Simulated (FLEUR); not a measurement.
# Magnetic state of NaCrO2 from several starts, part 2 of 3

Wanted: the moments of NaCrO2 and the energy of each order that was tried.

FLEUR MaX-R8.1; PBEsol; all-electron FLAPW, Dirac cores, scalar-relativistic bands.

So far, largest spin moment in the muffin-tin sphere (μB): step 2 (start 1: ferro +) 2.82.

### 3. Order 2, typed as antiferro q=(1/2,1/2,1/2) +-

Reversing part of the moments tests the sign of the couplings between them.

The cell is doubled to 8 atoms to hold this order. The mesh is halved along the doubled vector, so that both cells sample the same points. The k list default-1 (kpts.xml, not shown) is a Γ-centred 4×8×8 mesh.

File inp.xml:

```
<?xml version="1.0" encoding="UTF-8" standalone="no"?>
<fleurInput fleurInputVersion="0.39">
   <comment>
      NaCrO2
   </comment>
   <calculationSetup>
      <cutoffs Kmax="4.4" Gmax="13.2" GmaxXC="13.2" numbands="0"/>
      <scfLoop itmax="130" minDistance="0.00002" maxIterBroyd="15" imix="Anderson" alpha="0.05" precondParam="0.0" spinf="2.0" sdNocoIR="T"/>
      <coreElectrons ctail="T" frcor="F" kcrel="0" coretail_lmax="0"/>
      <xcFunctional name="PBEs" relativisticCorrections="F"/>
      <magnetism jspins="2"/>
      <soc l_soc="F" theta="0.0" phi="0.0" spav="F"/>
      <expertModes spex="0" secvar="F"/>
      <geometryOptimization l_f="F" forcealpha="1.0" forcemix="BFGS" epsdisp="0.00001" epsforce="0.00001"/>
      <ldaU l_linMix="F" mixParam="0.05" spinf="1.0"/>
   </calculationSetup>
   <cell>
      <bzIntegration valenceElectrons="70.0" mode="hist" fermiSmearingEnergy="0.00293995">
         <kPointListSelection listName="default-1"/>
         <xi:include xmlns:xi="http://www.w3.org/2001/XInclude" href="kpts.xml"> </xi:include>
      </bzIntegration>
      <xi:include xmlns:xi="http://www.w3.org/2001/XInclude" href="sym.xml"> </xi:include>
      <bulkLattice scale="1.0">
         <bravaisMatrix>
            <row-1>    5.6172112228285913     3.2430986639203123    20.1134890188531976</row-1>
            <row-2>   -0.0000002141626617     3.2430986573062706    20.1134889601205096</row-2>
            <row-3>    2.8086055100777321    -1.6215491422505506    20.1134890190043762</row-3>
         </bravaisMatrix>
      </bulkLattice>
   </cell>
   <atomSpecies>
      <species name="Sodium (Na)" element="Na" atomicNumber="11">
         <mtSphere radius="2.8" gridPoints="925" logIncrement="0.012"/>
         <atomicCutoffs lmax="10" lnonsphr="8"/>
         <electronConfig flipSpins="F">
            <coreConfig>(1s1/2)</coreConfig>
            <valenceConfig>(2s1/2) (2p1/2) (2p3/2) (3s1/2)</valenceConfig>
            <stateOccupation state="(3s1/2)" spinUp="0.500000" spinDown="0.500000"/>
         </electronConfig>
         <energyParameters s="3" p="3" d="3" f="4"/>
         <lo type="SCLO" l="0" n="2" eDeriv="0"/>
         <lo type="SCLO" l="1" n="2" eDeriv="0"/>
      </species>
      <species name="Chromium (3.000" element="Cr" atomicNumber="24">
         <mtSphere radius="2.37" gridPoints="783" logIncrement="0.015"/>
         <atomicCutoffs lmax="8" lnonsphr="6"/>
         <electronConfig flipSpins="F">
            <coreConfig>(1s1/2) (2s1/2) (2p1/2) (2p3/2)</coreConfig>
            <valenceConfig>(3s1/2) (3p1/2) (3p3/2) (4s1/2) (3d3/2) (3d5/2)</valenceConfig>
            <stateOccupation state="(4s1/2)" spinUp="0.5" spinDown="0.5"/>
            <stateOccupation state="(3d3/2)" spinUp="1.0" spinDown="1.0"/>
            <stateOccupation state="(3d5/2)" spinUp="3.0" spinDown="0.0"/>
         </electronConfig>
         <energyParameters s="4" p="4" d="3" f="4"/>
         <lo type="SCLO" l="0" n="3" eDeriv="0"/>
         <lo type="SCLO" l="1" n="3" eDeriv="0"/>
      </species>
      <species name="Chromium (-3.000" element="Cr" atomicNumber="24">
         <mtSphere radius="2.37" gridPoints="783" logIncrement="0.015"/>
         <atomicCutoffs lmax="8" lnonsphr="6"/>
         <electronConfig flipSpins="F">
            <coreConfig>(1s1/2) (2s1/2) (2p1/2) (2p3/2)</coreConfig>
            <valenceConfig>(3s1/2) (3p1/2) (3p3/2) (4s1/2) (3d3/2) (3d5/2)</valenceConfig>
            <stateOccupation state="(4s1/2)" spinUp="0.5" spinDown="0.5"/>
            <stateOccupation state="(3d3/2)" spinUp="1.0" spinDown="1.0"/>
            <stateOccupation state="(3d5/2)" spinUp="0.0" spinDown="3.0"/>
         </electronConfig>
         <energyParameters s="4" p="4" d="3" f="4"/>
         <lo type="SCLO" l="0" n="3" eDeriv="0"/>
         <lo type="SCLO" l="1" n="3" eDeriv="0"/>
      </species>
      <species name="Oxygen (O)" element="O" atomicNumber="8">
         <mtSphere radius="1.34" gridPoints="443" logIncrement="0.024"/>
         <atomicCutoffs lmax="6" lnonsphr="4"/>
         <electronConfig flipSpins="F">
            <coreConfig>(1s1/2)</coreConfig>
            <valenceConfig>(2s1/2) (2p1/2) (2p3/2)</valenceConfig>
            <stateOccupation state="(2p1/2)" spinUp="0.666667" spinDown="0.666667"/>
            <stateOccupation state="(2p3/2)" spinUp="1.333333" spinDown="1.333333"/>
         </electronConfig>
         <energyParameters s="2" p="2" d="3" f="4"/>
      </species>
   </atomSpecies>
   <atomGroups>
      <atomGroup species="Sodium (Na)">
         <relPos label="                   1">-1.000/4.000 1.000/2.000 1.000/2.000</relPos>
         <relPos label="                   2">1.000/4.000 1.000/2.000 1.000/2.000</relPos>
         <force calculate="T" relaxXYZ="TTT"/>
      </atomGroup>
      <atomGroup species="Chromium (3.000">
         <relPos label="                   3">.0000000000 .0000000000 .0000000000</relPos>
         <force calculate="T" relaxXYZ="TTT"/>
      </atomGroup>
      <atomGroup species="Chromium (-3.000">
         <relPos label="                   4">1.000/2.000 .0000000000 .0000000000</relPos>
         <force calculate="T" relaxXYZ="TTT"/>
      </atomGroup>
      <atomGroup species="Oxygen (O)">
         <relPos label="                   5">-.1335981400 .2671962800 .2671962800</relPos>
         <relPos label="                   8">.1335981400 -.2671962800 -.2671962800</relPos>
         <force calculate="T" relaxXYZ="TTT"/>
      </atomGroup>
      <atomGroup species="Oxygen (O)">
         <relPos label="                   6">.3664018600 .2671962800 .2671962800</relPos>
         <relPos label="                   7">-.3664018600 -.2671962800 -.2671962800</relPos>
         <force calculate="T" relaxXYZ="TTT"/>
      </atomGroup>
   </atomGroups>
   <output dos="F" band="F" slice="F">
      <bandDOS minEnergy="-.5*Htr" maxEnergy="0.5*Htr" sigma="0.015" storeEVData="T"/>
      <plotting iplot="0" polar="F">
         <plot TwoD="T" vec1="  1.0  0.0  0.0" vec2="  0.0  1.0  0.0" vec3="  0.0  0.0  1.0" zero="  0.0  0.0  0.0" file="plot"/>
      </plotting>
      <moessbauerParams electricFieldGradient="F" isomerShift="F" coreHyperfine="F" valenceHyperfine="F"/>
   </output>
</fleurInput>
```

File crystal.txt:

```
NaCrO2
&input film=F cartesian=F /
2.97250016799  1.71617390568  10.64360002067
-0.00000011333  1.71617390218  10.64359998959
1.48625003037  -0.85808685245  10.64360002075
1.8897261246
1.0 1.0 1.0

8
11 0.75000000000  0.50000000000  0.50000000000
11 0.25000000000  0.50000000000  0.50000000000
24 0.00000000000  0.00000000000  0.00000000000 : 3.000
24 0.50000000000  0.00000000000  0.00000000000 : -3.000
8 0.86640186000  0.26719628000  0.26719628000
8 0.36640186000  0.26719628000  0.26719628000
8 0.63359814000  0.73280372000  0.73280372000
8 0.13359814000  0.73280372000  0.73280372000

&kpt div1=4 div2=8 div3=8 gamma=T /
```

Launch:

```
OMP_NUM_THREADS=1 inpgen -f crystal.txt > inpgen.log  # inp.xml is then edited as shown
OMP_NUM_THREADS=1 mpirun -n 4 fleur_MPI > fleur.log
```

The program printed:

```text
[banner, memory and clock lines left out]
Welcome to FLEUR        (www.flapw.de)
      MaX-Release 8.1          (www.max-centre.eu)

 ========== k-point set info ==========
 Selected k-point list: default-1
 k-point list type: mesh
 0 x 0 x 0
 Number of k points: 80

 ------------Calculation Setup---------------------------
 Number of PE/node        :            4
 Number of OMP-threads    :            1
 k-points in parallel     :            4
 pe's per k-point         :            1
 No of k-point loops      :           20
 Eigenvalue solver        :       lapack
 Number of basis functions:          850
 Approximate size of matrices (H+S) per k-point:         0.011 GB
 Iteration:     1   Distance:      38.94466825 me/bohr^3
 Iteration:     2   Distance:      32.38032503 me/bohr^3
 Iteration:     3   Distance:      15.09500411 me/bohr^3
 Iteration:     4   Distance:      12.05029312 me/bohr^3
 Iteration:     5   Distance:       6.06622142 me/bohr^3
 Iteration:     6   Distance:       6.14988706 me/bohr^3
 Iteration:     7   Distance:       2.30893692 me/bohr^3
 Iteration:     8   Distance:       2.44735968 me/bohr^3
 Iteration:     9   Distance:       0.34279309 me/bohr^3
 Iteration:    10   Distance:       0.23557646 me/bohr^3
 Iteration:    11   Distance:       0.09776941 me/bohr^3
 Iteration:    12   Distance:       0.10368202 me/bohr^3
 Iteration:    13   Distance:       0.01801500 me/bohr^3
 Iteration:    14   Distance:       0.01757816 me/bohr^3
 Iteration:    15   Distance:       0.00810943 me/bohr^3
 Iteration:    16   Distance:       0.00679720 me/bohr^3
 Iteration:    17   Distance:       0.00382029 me/bohr^3
 Iteration:    18   Distance:       0.00173288 me/bohr^3
 Iteration:    19   Distance:       0.00054548 me/bohr^3
 Iteration:    20   Distance:       0.00043536 me/bohr^3
 Iteration:    21   Distance:       0.00015626 me/bohr^3
 Iteration:    22   Distance:       0.00003926 me/bohr^3
 Iteration:    23   Distance:       0.00000672 me/bohr^3

 ********************************************************************
 Run finished successfully
 Stop message:
   all done
 ********************************************************************

--- out.xml (last complete iteration) ---
<iteration numberForCurrentRun="   23" overallNumber="   23">
         [... left out ...]
         <bandgap value="1.3404173000" units="eV"/>
         <sumValenceSingleParticleEnergies value="-20.8984282617" units="Htr"/>
         <FermiEnergy value="0.5100856877" units="Htr"/>
         <valenceDensity>
            <mtCharges spin="1">
               <mtCharge atomType="1" total="4.4231806" s="1.0994086" p="3.1438777" d="0.1111915" f="0.0439173"/>
               <mtCharge atomType="2" total="7.8558511" s="1.1557372" p="3.2113090" d="3.4010579" f="0.0644079"/>
               <mtCharge atomType="3" total="5.0345289" s="1.1300973" p="3.1900761" d="0.6305508" f="0.0599641"/>
               <mtCharge atomType="4" total="2.1216344" s="0.6591318" p="1.4612353" d="0.0011378" f="0.0001021"/>
               <mtCharge atomType="5" total="2.1339791" s="0.6581383" p="1.4722763" d="0.0031090" f="0.0003852"/>
            </mtCharges>
            <mtCharges spin="2">
               <mtCharge atomType="1" total="4.4231806" s="1.0994086" p="3.1438777" d="0.1111915" f="0.0439173"/>
               <mtCharge atomType="2" total="5.0345289" s="1.1300973" p="3.1900761" d="0.6305508" f="0.0599641"/>
               <mtCharge atomType="3" total="7.8558511" s="1.1557372" p="3.2113090" d="3.4010579" f="0.0644079"/>
               <mtCharge atomType="4" total="2.1339791" s="0.6581383" p="1.4722763" d="0.0031090" f="0.0003852"/>
               <mtCharge atomType="5" total="2.1216344" s="0.6591318" p="1.4612353" d="0.0011378" f="0.0001021"/>
            </mtCharges>
            <spinDependentCharge spin="1" total="35.0000000" interstitial="4.7520317" mtSpheres="30.2479683"/>
            <spinDependentCharge spin="2" total="35.0000000" interstitial="4.7520317" mtSpheres="30.2479683"/>
            <totalCharge value="70.0000000000"/>
         </valenceDensity>
         [... left out ...]
         <magneticMomentsInMTSpheres units="muBohr">
            <globalMagMoment atomType="1" vec="0.00000   0.00000   0.00000"/>
            <localMagMoment atomType="1" vec="0.00000   0.00000   0.00000"/>
            <globalMagMoment atomType="2" vec="0.00000   0.00000   2.82132"/>
            <localMagMoment atomType="2" vec="0.00000   0.00000   2.82132"/>
            <globalMagMoment atomType="3" vec="0.00000   0.00000  -2.82132"/>
            <localMagMoment atomType="3" vec="0.00000   0.00000  -2.82132"/>
            <globalMagMoment atomType="4" vec="0.00000   0.00000  -0.01234"/>
            <localMagMoment atomType="4" vec="0.00000   0.00000  -0.01234"/>
            <globalMagMoment atomType="5" vec="0.00000   0.00000   0.01234"/>
            <localMagMoment atomType="5" vec="0.00000   0.00000   0.01234"/>
         </magneticMomentsInMTSpheres>
         [... left out ...]
         <totalEnergy value="    -2724.0496002720" units="Htr">
            <sumOfEigenvalues value="    -1510.4567049044">
               <coreElectrons value="-1489.5582766427"/>
               <valenceElectrons value="-20.8984282617"/>
            </sumOfEigenvalues>
            <densityCoulombPotentialIntegral value="-4052.6426319343"/>
            <densityEffectivePotentialIntegral value="-4257.4151600452"/>
            <chargeDenXCDenIntegral value="-156.7834297968"/>
            <FockExchangeEnergyValence value="0.0000000000"/>
            <FockExchangeEnergyCore value="0.0000000000"/>
         [... left out ...]
            <tkbTimesEntropy value="0.0000000000"/>
            <freeEnergy value="-2724.0496002720"/>
            <extrapolationTo0K value="-2724.0496002720"/>
         </totalEnergy>
         <densityConvergence units="me/bohr^3">
            <chargeDensity spin="1" distance="0.0000044185"/>
            <chargeDensity spin="2" distance="0.0000045806"/>
            <overallChargeDensity distance="0.0000067154"/>
            <spinDensity distance="0.0000059929"/>
         </densityConvergence>
      </iteration>
```

Wall time 12 min (4 MPI ranks of Arm Neoverse V1, shared host); peak memory 1 GiB; 48 min of CPU time.

Spin moment in the muffin-tin sphere by atom:

```csv
atom,spin moment in the muffin-tin sphere (μB)
Na1,0.00
Na2,0.00
Cr3,2.82
Cr4,-2.82
O5,-0.01
O6,0.01
O7,0.01
O8,-0.01
```

Numbers from this step:

```
free energy                                                       : -74125.1658 eV
program's band gap on this mesh (in a metal only a level spacing) : 1.340 eV
magnetization                                                     : 0 μB
final state                                                       : antiferromagnetic
```

It lies level with the first start, and its largest moment is 2.82 μB against 2.82 μB.

### 4. Start 3: antiferro q=(0,0,1/2) +-

An opposed order shows whether neighbours prefer unlike signs.

This order needs a doubled cell of 8 atoms. The mesh is halved along the doubled vector, so that both cells sample the same points. The k list default-1 (kpts.xml, not shown) is a Γ-centred 8×8×4 mesh.

inp.xml, as its differences from that of step 3:

```diff
@@ -24,5 +24,5 @@
          <bravaisMatrix>
-            <row-1>    5.6172112228285913     3.2430986639203123    20.1134890188531976</row-1>
-            <row-2>   -0.0000002141626617     3.2430986573062706    20.1134889601205096</row-2>
-            <row-3>    2.8086055100777321    -1.6215491422505506    20.1134890190043762</row-3>
+            <row-1>    2.8086054526867499     1.6215494210796402    10.0567444898962783</row-1>
+            <row-2>   -2.8086054526867499     1.6215494210796402    10.0567444898962783</row-2>
+            <row-3>    0.0000000000000000    -6.4861976843185607    20.1134889797925567</row-3>
          </bravaisMatrix>
@@ -85,4 +85,4 @@
       <atomGroup species="Sodium (Na)">
-         <relPos label="                   1">-1.000/4.000 1.000/2.000 1.000/2.000</relPos>
-         <relPos label="                   2">1.000/4.000 1.000/2.000 1.000/2.000</relPos>
+         <relPos label="                   1">1.000/2.000 1.000/2.000 1.000/4.000</relPos>
+         <relPos label="                   2">1.000/2.000 1.000/2.000 -1.000/4.000</relPos>
          <force calculate="T" relaxXYZ="TTT"/>
@@ -94,3 +94,3 @@
       <atomGroup species="Chromium (-3.000">
-         <relPos label="                   4">1.000/2.000 .0000000000 .0000000000</relPos>
+         <relPos label="                   4">.0000000000 .0000000000 1.000/2.000</relPos>
          <force calculate="T" relaxXYZ="TTT"/>
@@ -98,4 +98,4 @@
       <atomGroup species="Oxygen (O)">
-         <relPos label="                   5">-.1335981400 .2671962800 .2671962800</relPos>
-         <relPos label="                   8">.1335981400 -.2671962800 -.2671962800</relPos>
+         <relPos label="                   5">.2671962800 .2671962800 .1335981400</relPos>
+         <relPos label="                   8">-.2671962800 -.2671962800 -.1335981400</relPos>
          <force calculate="T" relaxXYZ="TTT"/>
@@ -103,4 +103,4 @@
       <atomGroup species="Oxygen (O)">
-         <relPos label="                   6">.3664018600 .2671962800 .2671962800</relPos>
-         <relPos label="                   7">-.3664018600 -.2671962800 -.2671962800</relPos>
+         <relPos label="                   6">.2671962800 .2671962800 -.3664018600</relPos>
+         <relPos label="                   7">-.2671962800 -.2671962800 .3664018600</relPos>
          <force calculate="T" relaxXYZ="TTT"/>
```

File crystal.txt:

```
NaCrO2
&input film=F cartesian=F /
1.48625000000  0.85808700000  5.32180000000
-1.48625000000  0.85808700000  5.32180000000
0.00000000000  -3.43234800000  10.64360000000
1.8897261246
1.0 1.0 1.0

8
11 0.50000000000  0.50000000000  0.25000000000
11 0.50000000000  0.50000000000  0.75000000000
24 0.00000000000  0.00000000000  0.00000000000 : 3.000
24 0.00000000000  0.00000000000  0.50000000000 : -3.000
8 0.26719628000  0.26719628000  0.13359814000
8 0.26719628000  0.26719628000  0.63359814000
8 0.73280372000  0.73280372000  0.36640186000
8 0.73280372000  0.73280372000  0.86640186000

&kpt div1=8 div2=8 div3=4 gamma=T /
```

The program printed:

```text
[banner, memory and clock lines left out]
Welcome to FLEUR        (www.flapw.de)
      MaX-Release 8.1          (www.max-centre.eu)

 ========== k-point set info ==========
 Selected k-point list: default-1
 k-point list type: mesh
 0 x 0 x 0
 Number of k points: 80

 [... set-up left out ...]
 Iteration:     1   Distance:      39.44245382 me/bohr^3
 Iteration:     2   Distance:      32.91613337 me/bohr^3
 Iteration:     3   Distance:      13.63573748 me/bohr^3
 Iteration:     4   Distance:      16.34921224 me/bohr^3
 Iteration:     5   Distance:       3.98118116 me/bohr^3
[...]
<sumOfEigenvalues value="    -1510.6122941582">
               <coreElectrons value="-1489.6600361040"/>
               <valenceElectrons value="-20.9522580542"/>
            </sumOfEigenvalues>
         [... left out ...]
            <freeEnergy value="-2724.0543965046"/>
            <extrapolationTo0K value="-2724.0543965046"/>
         </totalEnergy>
         <densityConvergence units="me/bohr^3">
            <chargeDensity spin="1" distance="0.0000029769"/>
            <chargeDensity spin="2" distance="0.0000029785"/>
            <overallChargeDensity distance="0.0000056086"/>
            <spinDensity distance="0.0000020026"/>
         </densityConvergence>
      </iteration>
```

The job ended after 8 min (4 MPI ranks; peak memory 0.73 GiB).

Spin moment in the muffin-tin sphere by atom:

```csv
atom,spin moment in the muffin-tin sphere (μB)
Na1,0.00
Na2,0.00
Cr3,2.70
Cr4,-2.70
O5,0.00
O6,0.00
O7,0.00
O8,0.00
```

Numbers from this step:

```
free energy                                                       : -74125.2963 eV
program's band gap on this mesh (in a metal only a level spacing) : 1.533 eV
magnetization                                                     : 0 μB
final state                                                       : antiferromagnetic
```

It lies 65.4 meV a seeded atom under the first start, and its largest moment is 2.70 μB against 2.82 μB.

(Part 2 of 3 ends here.)

[Logs and program files are shortened in this print: banners, set-up blocks, solver, clock and traceback lines can be left out without a mark of their own.]

[Logs are printed without paths, hosts, clocks, repeated set-up lines and the standing remarks that a program may print on its own settings, such as how far it seeks lower states.]

[Hosts, paths, dates, database ids (printed as entryN), source tags and the programs' standing remarks are cut or masked in the printed files.]

[Where a cell is said to come from a database of computed structures, the database is the Materials Project.]
